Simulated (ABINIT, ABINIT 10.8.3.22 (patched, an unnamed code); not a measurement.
## How the form of the self-energy moves the gap of LiF (P6_3mc)

How much does the gap of LiF (P6_3mc) depend on the approximation to the self-energy?

Method: LDA and many-body steps on it, plane waves, in ABINIT 10.8.3.22 (patched build).

**1. The starting structure**

The structure is hexagonal, space group P6_3mc (No. 186). Conventional cell: a = 3.061 Å, b = 3.061 Å, c = 4.807 Å, α = 90.00°, β = 90.00°, γ = 120.00°. Nearest to Li lie 4 F at 1.85 to 1.86 Å. Nearest to F lie 4 Li at 1.85 to 1.86 Å. Farther neighbours and most contacts between anions are not listed.

The cell and positions are those that the Materials Project relaxed with its own functionals (PBE, PBE+U or r2SCAN), kept fixed. This is not the form that LiF usually takes at ambient conditions.

**2. Empty states on the mesh, 3×3×2 mesh, 79 bands**

This step: ABINIT 10.8.3.22 (patched build); DFT, LDA, plane waves, norm-conserving pseudopotentials.

The sums over transitions need many empty states on a uniform mesh; this step solves for them.

run.abi

```
acell 3*1.0 Angstrom
rprim 
  3.060939817494 -0.000000000024 0.000000000000
  -1.530469908727 2.650851641417 0.000000000000
  0.000000000000 0.000000000000 4.807324570000
ntypat 2
znucl 3 9
natom 4
typat 1 1 2 2
xred 
  0.333333333333 0.666666666667 0.381154260000
  0.666666666667 0.333333333333 0.881154260000
  0.333333333333 0.666666666667 0.993843740000
  0.666666666667 0.333333333333 0.493843740000
pp_dirpath "pseudos"
pseudos "Li.upf, F.upf"
ecut 36
ngkpt 3 3 2
nshiftk 1
shiftk 0 0 0
kptopt 1
chksymbreak 0
iscf -2
irdden 1
istwfk *1
nband 79
nbdbuf 6
tolwfr 1e-09
nstep 60
prtvol 0
indata_prefix "in"
outdata_prefix "out"
tmpdata_prefix "tmp"
```

Started as:

```bash
$ abinit run.abi > log
```

Numbers of over 12 decimals in the logs are rounded to 6 here.

Log:

```text
.Version 10.8.3.22 of ABINIT. v10.8.2 released Aug 2026.

 Symmetries : space group P6_3 m c (#186); Bravais hP (primitive hexag.)
[... echo of the input left out ...]
== DATASET  1 ==================================================================
-   mpi_nproc: 1, omp_nthreads: -1 (-1 if OMP is not activated)

--- !DatasetInfo
iteration_state: {dtset: 1, }
dimensions: {natom: 4, nkpt: 6, mband: 79, nsppol: 1, nspinor: 1, nspden: 1, mpw: 2730, }
cutoff_energies: {ecut:  36.0, pawecutdg:  -1.0, }
[...]
2.32264    2.41494    2.41925    2.41925    2.45998    2.53575    2.53575    2.58187
   2.58187    2.60987    2.62481    2.62481    2.72038    2.72332    2.73037    2.73037
   2.77628    2.77628    2.79832    2.79832    2.88181    2.88185    2.90037
 prteigrs : prtvol=0 or 1, do not print more k-points.

== END DATASET(S) ==============================================================
================================================================================

 -outvars: echo values of variables after computation  --------
            nband          79
             nkpt           6
          spgroup         186
 [... the other variables as echoed above ...]

 Calculation completed.
```

The job ended after 34 s (1 MPI rank of Intel Xeon Platinum 8259CL at 2.50GHz (Skylake/Cascade Lake), shared host; peak memory 0.08 GiB).

This step gave:

```
gap                                                           : 7.629 eV
k of the valence top                                          : 0, 0, 0
k of the conduction bottom                                    : 0, 0, 0
least direct gap                                              : 7.629 eV
k points computed                                             : 6
lowest point of the top converged band, above the valence top : 76.2283 eV
```

On this mesh the gap is 7.629 eV.

The density comes from a self-consistent run that is not shown.

**3. Screening, 3×3×2 mesh, 35 bands, screening to 114.3 eV**

The RPA dielectric matrix is built and inverted for each q.

This step: RPA screening on LDA, plane waves, norm-conserving pseudopotentials.

Changes to run.abi since step 2:

```diff
@@ -22,10 +22,11 @@
 chksymbreak 0
-iscf -2
-irdden 1
 istwfk *1
-nband 79
-nbdbuf 6
-tolwfr 1e-09
-nstep 60
-prtvol 0
+occopt 1
+irdwfk 1
+optdriver 3
+nband 35
+ecuteps 4.2
+inclvkb 2
+awtr 1
+symchi 1
 indata_prefix "in"
```

Started as:

```bash
$ abinit run.abi > log
```

Log:

```text
.Version 10.8.3.22 of ABINIT. v10.8.2 released Aug 2026.

 Symmetries : space group P6_3 m c (#186); Bravais hP (primitive hexag.)
[... echo of the input left out ...]
== DATASET  1 ==================================================================
-   mpi_nproc: 1, omp_nthreads: -1 (-1 if OMP is not activated)

--- !DatasetInfo
iteration_state: {dtset: 1, }
dimensions: {natom: 4, nkpt: 6, mband: 35, nsppol: 1, nspinor: 1, nspden: 1, mpw: 2730, }
cutoff_energies: {ecut:  36.0, pawecutdg:  -1.0, }
electrons: {nelect:   2.00000000E+01, charge:   0.00000000E+00, occopt:   1.00000000E+00, tsmear:   1.00000000E-02, }

 SCREENING: Calculation of the susceptibility and dielectric matrices

 Based on a program developped by R.W. Godby, V. Olevano, G. Onida, and L. Reining.
 Incorporated in ABINIT by V. Olevano, G.-M. Rignanese, and M. Torrent.
.Using double precision arithmetic ; gwpc =  8

[... cell and pseudopotentials left out ...]
--------------------------------------------------------------------------------

 ==== K-mesh for the wavefunctions ====
 Number of points in the irreducible wedge :     6
[... list of points left out ...]
 Together with 12 symmetry operations and time-reversal symmetry
 yields    18 points in the full Brillouin Zone.

 ==== Q-mesh for the screening function ====
 Number of points in the irreducible wedge :     6
[... list of points left out ...]
 Together with 12 symmetry operations and time-reversal symmetry
 yields    18 points in the full Brillouin Zone.

 setmesh: FFT mesh size selected  =    20x   20x   36
          total number of points  =        14400

 vcoul_init : cutoff-mode = AUXILIARY_FUNCTION
 q-points for optical limit:   1
     1)      0.000010    0.000020    0.000030

- screening: taking advantage of time-reversal symmetry
- Maximum band index for partially occupied states nbvw = 10
- Remaining bands to be divided among processors   nbcw = 25
- Number of bands treated by each node ~25

 Number of electrons calculated from density =   20.0000; Expected =   20.0000
 average of density, n =  0.075978
 r_s =    1.4647
 omega_plasma =   26.5889 [eV]

 calculating chi0 at frequencies [eV] :
  1    0.000000E+00    0.000000E+00
  2    0.000000E+00    2.658891E+01

--------------------------------------------------------------------------------
  q-point number  1        q = ( 0.000000, 0.000000, 0.000000) [r.l.u.]
--------------------------------------------------------------------------------
[... chi0 elements left out ...]
 For q-point:  0.000010 0.000020 0.000030
  dielectric constant =   1.8577
  dielectric constant without local fields =   1.9371

  Average fulfillment of the sum rule on Im[epsilon] for q-point    1 :     32.74  [%]
[... wings left out ...]
  q-point number  2        q = ( 0.333333, 0.000000, 0.000000) [r.l.u.]
--------------------------------------------------------------------------------
[... chi0 elements left out ...]
  Average fulfillment of the sum rule on Im[epsilon] for q-point    2 :     40.65  [%]

 [... 4 further q-points ...]
```

The job ended after 7.1 s (1 MPI rank; peak memory 0.12 GiB).

Numbers from this step:

```yaml
eps_infinity_with_local_fields_on_this_mesh_along_the_program_s_q_direction: 1.858
the_same_without_local_fields: 1.937
plasma_frequency: 26.59 eV
plane_waves_in_the_screening_matrix: 111
```

Local fields lower ε∞ by 4 %. On a Γ-centred mesh this coarse the value itself is usually too large, while a short band sum pulls it down.

**4. G0W0, Godby-Needs plasmon pole**

The self-energy is evaluated for the states that the input lists, and the levels follow from it, in one-shot runs by the linearised quasiparticle equation.

This step: G0W0 on LDA, plane waves, norm-conserving pseudopotentials.

Changes to run.abi since step 3:

```diff
@@ -25,8 +25,15 @@
 irdwfk 1
-optdriver 3
+optdriver 4
 nband 35
+gwcalctyp 0
+ecutsigx 36
+symsigma 1
+nkptgw 1
+kptgw 
+  0.0000000000 0.0000000000 0.0000000000
+bdgw 
+  8 12
 ecuteps 4.2
-inclvkb 2
-awtr 1
-symchi 1
+irdscr 1
+ppmodel 1
 indata_prefix "in"
```

Started as:

```bash
$ abinit run.abi > log
```

Log:

```text
.Version 10.8.3.22 of ABINIT. v10.8.2 released Aug 2026.

 Symmetries : space group P6_3 m c (#186); Bravais hP (primitive hexag.)
[... echo of the input left out ...]
== DATASET  1 ==================================================================
-   mpi_nproc: 1, omp_nthreads: -1 (-1 if OMP is not activated)

--- !DatasetInfo
iteration_state: {dtset: 1, }
dimensions: {natom: 4, nkpt: 6, mband: 35, nsppol: 1, nspinor: 1, nspden: 1, mpw: 2730, }
cutoff_energies: {ecut:  36.0, pawecutdg:  -1.0, }
electrons: {nelect:   2.00000000E+01, charge:   0.00000000E+00, occopt:   1.00000000E+00, tsmear:   1.00000000E-02, }

 SIGMA: Calculation of the GW corrections

 Based on a program developped by R.W. Godby, V. Olevano, G. Onida, and L. Reining.
 Incorporated in ABINIT by V. Olevano, G.-M. Rignanese, and M. Torrent.
.Using double precision arithmetic ; gwpc =  8

[... cell and pseudopotentials left out ...]
--------------------------------------------------------------------------------

 ==== K-mesh for the wavefunctions ====
 Number of points in the irreducible wedge :     6
[... list of points left out ...]
 Together with 12 symmetry operations and time-reversal symmetry
 yields    18 points in the full Brillouin Zone.

 ==== Q-mesh for screening function ====
 Number of points in the irreducible wedge :     6
[... list of points left out ...]
 Together with 12 symmetry operations and time-reversal symmetry
 yields    18 points in the full Brillouin Zone.

 vcoul_init : cutoff-mode = AUXILIARY_FUNCTION
 q-points for optical limit:   1
     1)      0.000010    0.000020    0.000030
 setmesh: FFT mesh size selected  =    27x   27x   50
          total number of points  =        36450

 Number of electrons calculated from density =   20.0000; Expected =   20.0000
 average of density, n =  0.075978
 r_s =    1.4647
 omega_plasma =   26.5889 [eV]

 === KS Band Gaps ===
  >>>> For spin  1
   Minimum direct gap =   7.6288 [eV], located at k-point      :   0.0000  0.0000  0.0000
   Fundamental gap    =   7.6288 [eV], Top of valence bands at :   0.0000  0.0000  0.0000
                                       Bottom of conduction at :   0.0000  0.0000  0.0000
 SIGMA fundamental parameters:
 PLASMON POLE MODEL  1
 number of plane-waves for SigmaX                 2719
 number of plane-waves for SigmaC and W            111
 number of plane-waves for wavefunctions          2719
 number of bands                                    35
 number of independent spin polarizations            1
 number of spinorial components                      1
 number of k-points in IBZ                           6
 number of q-points in IBZ                           6
 number of symmetry operations                      12
 number of k-points in BZ                           18
 number of q-points in BZ                           18
 number of frequencies for dSigma/dE                 9
 frequency step for dSigma/dE [eV]                0.25
 number of omega for Sigma on real axis              0
 max omega for Sigma on real axis  [eV]           0.00
 zcut for avoiding poles [eV]                     0.10

 EPSILON^-1 parameters (SCR file):
 dimension of the eps^-1 matrix on file            111
 dimension of the eps^-1 matrix used               111
 number of plane-waves for wavefunctions          2719
 number of bands                                    35
 number of q-points in IBZ                           6
 number of frequencies                               2
 number of real frequencies                          1
 number of imag frequencies                          1

 matrix elements of self-energy operator (all in [eV])

 Perturbative Calculation

--- !SelfEnergy_ee
iteration_state: {dtset: 1, }
kpoint     : [   0.000,    0.000,    0.000, ]
spin       : 1
KS_gap     :    7.629
QP_gap     :   12.226
Delta_QP_KS:    4.597
data: !SigmaeeData |
     Band     E0 <VxcDFT>   SigX SigC(E0)      Z dSigC/dE  Sig(E)    E-E0       E
        8  -2.904 -22.386 -30.091   4.774   0.826  -0.210 -24.809  -2.423  -5.326
        9  -2.904 -22.386 -30.091   4.774   0.826  -0.210 -24.809  -2.423  -5.326
       10  -2.751 -22.530 -30.170   4.807   0.826  -0.211 -24.870  -2.340  -5.091
       11   4.878  -9.847  -4.920  -2.420   0.900  -0.111  -7.591   2.257   7.134
       12   9.090 -12.247  -6.707  -2.269   0.885  -0.130  -9.352   2.894  11.984

== END DATASET(S) ==============================================================
================================================================================

 -outvars: echo values of variables after computation  --------
           etotal      0.0000000000E+00
            nband          35
             nkpt           6
          spgroup         186
 [... the other variables as echoed above ...]

 Calculation completed.
```

Elapsed: 3.3 s, on 1 MPI rank; peak memory 0.12 GiB.

Numbers from this step:

| Item | Value |
| --- | --- |
| G0W0 gap on the points computed | 12.23 eV |
| starting gap on the mesh | 7.629 eV |
| k of the valence top | 0, 0, 0 |
| k of the conduction bottom | 0, 0, 0 |
| Z at the valence top | 0.826 |
| Z at the conduction bottom | 0.9 |
| least direct G0W0 gap on the computed points | 12.23 eV |

The gap on the mesh goes from 7.63 eV to 12.23 eV, a correction of +4.60 eV.

**5. G0W0, Hybertsen-Louie plasmon pole**

Changes to run.abi since step 4:

```diff
@@ -37,3 +37,3 @@
 irdscr 1
-ppmodel 1
+ppmodel 2
 indata_prefix "in"
```

Started as:

```bash
$ abinit run.abi > log
```

Log:

```text
.Version 10.8.3.22 of ABINIT. v10.8.2 released Aug 2026.

 Symmetries : space group P6_3 m c (#186); Bravais hP (primitive hexag.)
[... echo of the input left out ...]
== DATASET  1 ==================================================================
-   mpi_nproc: 1, omp_nthreads: -1 (-1 if OMP is not activated)

--- !DatasetInfo
iteration_state: {dtset: 1, }
dimensions: {natom: 4, nkpt: 6, mband: 35, nsppol: 1, nspinor: 1, nspden: 1, mpw: 2730, }
cutoff_energies: {ecut:  36.0, pawecutdg:  -1.0, }
electrons: {nelect:   2.00000000E+01, charge:   0.00000000E+00, occopt:   1.00000000E+00, tsmear:   1.00000000E-02, }

 SIGMA: Calculation of the GW corrections

 Based on a program developped by R.W. Godby, V. Olevano, G. Onida, and L. Reining.
 Incorporated in ABINIT by V. Olevano, G.-M. Rignanese, and M. Torrent.
.Using double precision arithmetic ; gwpc =  8

[... cell and pseudopotentials left out ...]
--------------------------------------------------------------------------------

 ==== K-mesh for the wavefunctions ====
 Number of points in the irreducible wedge :     6
[... list of points left out ...]
 Together with 12 symmetry operations and time-reversal symmetry
 yields    18 points in the full Brillouin Zone.

 ==== Q-mesh for screening function ====
 Number of points in the irreducible wedge :     6
[... list of points left out ...]
 Together with 12 symmetry operations and time-reversal symmetry
 yields    18 points in the full Brillouin Zone.

 vcoul_init : cutoff-mode = AUXILIARY_FUNCTION
 q-points for optical limit:   1
     1)      0.000010    0.000020    0.000030
 setmesh: FFT mesh size selected  =    27x   27x   50
          total number of points  =        36450

 Number of electrons calculated from density =   20.0000; Expected =   20.0000
[...]
number of q-points in IBZ                           6
 number of symmetry operations                      12
 number of k-points in BZ                           18
 number of q-points in BZ                           18
 number of frequencies for dSigma/dE                 9
 frequency step for dSigma/dE [eV]                0.25
 number of omega for Sigma on real axis              0
 max omega for Sigma on real axis  [eV]           0.00
 zcut for avoiding poles [eV]                     0.10

 EPSILON^-1 parameters (SCR file):
 dimension of the eps^-1 matrix on file            111
 dimension of the eps^-1 matrix used               111
 number of plane-waves for wavefunctions          2719
 number of bands                                    35
 number of q-points in IBZ                           6
 number of frequencies                               2
 number of real frequencies                          1
 number of imag frequencies                          1

 matrix elements of self-energy operator (all in [eV])

 Perturbative Calculation

--- !SelfEnergy_ee
iteration_state: {dtset: 1, }
kpoint     : [   0.000,    0.000,    0.000, ]
spin       : 1
KS_gap     :    7.629
QP_gap     :   12.939
Delta_QP_KS:    5.311
data: !SigmaeeData |
     Band     E0 <VxcDFT>   SigX SigC(E0)      Z dSigC/dE  Sig(E)    E-E0       E
        8  -2.904 -22.386 -30.091   4.198   0.901  -0.110 -25.547  -3.161  -6.065
        9  -2.904 -22.386 -30.091   4.198   0.901  -0.110 -25.547  -3.161  -6.065
       10  -2.751 -22.530 -30.170   4.157   0.901  -0.110 -25.669  -3.139  -5.891
       11   4.878  -9.847  -4.920  -2.606   0.935  -0.069  -7.676   2.171   7.049
       12   9.090 -12.247  -6.707  -2.372   0.930  -0.076  -9.302   2.945  12.035

== END DATASET(S) ==============================================================
================================================================================

 -outvars: echo values of variables after computation  --------
           etotal      0.0000000000E+00
            nband          35
             nkpt           6
          spgroup         186
 [... the other variables as echoed above ...]

 Calculation completed.
```

Run time: 3.3 s. Hardware: 1 MPI rank; peak memory 0.12 GiB.

This step gave:

```yaml
g0w0_gap_on_the_points_computed: 12.94 eV
starting_gap_on_the_mesh: 7.629 eV
k_of_the_valence_top: 0, 0, 0
k_of_the_conduction_bottom: 0, 0, 0
z_at_the_valence_top: 0.901
z_at_the_conduction_bottom: 0.935
least_direct_g0w0_gap_on_the_computed_points: 12.94 eV
```

Against G0W0 in ABINIT (3×3×2 mesh, 35 bands, screening to 114.3 eV, Godby-Needs plasmon pole), the gap moves by +0.715 eV.

**6. G0W0, von der Linden-Horsch plasmon pole**

Changes to run.abi since step 5:

```diff
@@ -37,3 +37,3 @@
 irdscr 1
-ppmodel 2
+ppmodel 3
 indata_prefix "in"
```

Started as:

```bash
$ abinit run.abi > log
```

Log:

```text
.Version 10.8.3.22 of ABINIT. v10.8.2 released Aug 2026.

 Symmetries : space group P6_3 m c (#186); Bravais hP (primitive hexag.)
[... echo of the input left out ...]
== DATASET  1 ==================================================================
-   mpi_nproc: 1, omp_nthreads: -1 (-1 if OMP is not activated)

--- !DatasetInfo
iteration_state: {dtset: 1, }
dimensions: {natom: 4, nkpt: 6, mband: 35, nsppol: 1, nspinor: 1, nspden: 1, mpw: 2730, }
cutoff_energies: {ecut:  36.0, pawecutdg:  -1.0, }
[...]
10  -2.751 -22.530 -30.170   4.749   0.899  -0.113 -25.128  -2.599  -5.350
       11   4.878  -9.847  -4.920  -2.567   0.940  -0.064  -7.629   2.219   7.096
       12   9.090 -12.247  -6.707  -2.286   0.933  -0.072  -9.213   3.034  12.124

== END DATASET(S) ==============================================================
================================================================================

 -outvars: echo values of variables after computation  --------
           etotal      0.0000000000E+00
            nband          35
             nkpt           6
          spgroup         186
 [... the other variables as echoed above ...]

 Calculation completed.
```

Run time: 2.8 s. Hardware: 1 MPI rank; peak memory 0.12 GiB.

This step gave:

* G0W0 gap on the points computed: 12.45 eV
* starting gap on the mesh: 7.629 eV
* k of the valence top: 0, 0, 0
* k of the conduction bottom: 0, 0, 0
* least direct G0W0 gap on the computed points: 12.45 eV

Against G0W0 in ABINIT (3×3×2 mesh, 35 bands, screening to 114.3 eV, Godby-Needs plasmon pole), the gap moves by +0.221 eV.

[end of part 1 of 2]

[Paths, hosts, dates, memory and timing lines, banners, echoed tables and standing remarks are left out of the program output.]

[Logs are printed without paths, hosts, clocks, repeated set-up lines and the standing remarks that a program may print on its own settings, such as how far it seeks lower states.]

[Runs of the session that timed out or met a known fault of the program may be left out.]

[Hosts, paths, dates, database ids (printed as entryN), source tags and the programs' standing remarks are cut or masked in the printed files.]

[G0W0 gaps are taken among the corrected bands and points alone; a level outside them can change the order at an edge.]

[Where the unnamed code stands beside ABINIT at settings called matched, ABINIT's density can come from a denser mesh and the files from another edition; pairs whose starting gaps differed by over 0.03 eV were left out, so agreement reads better than it is.]
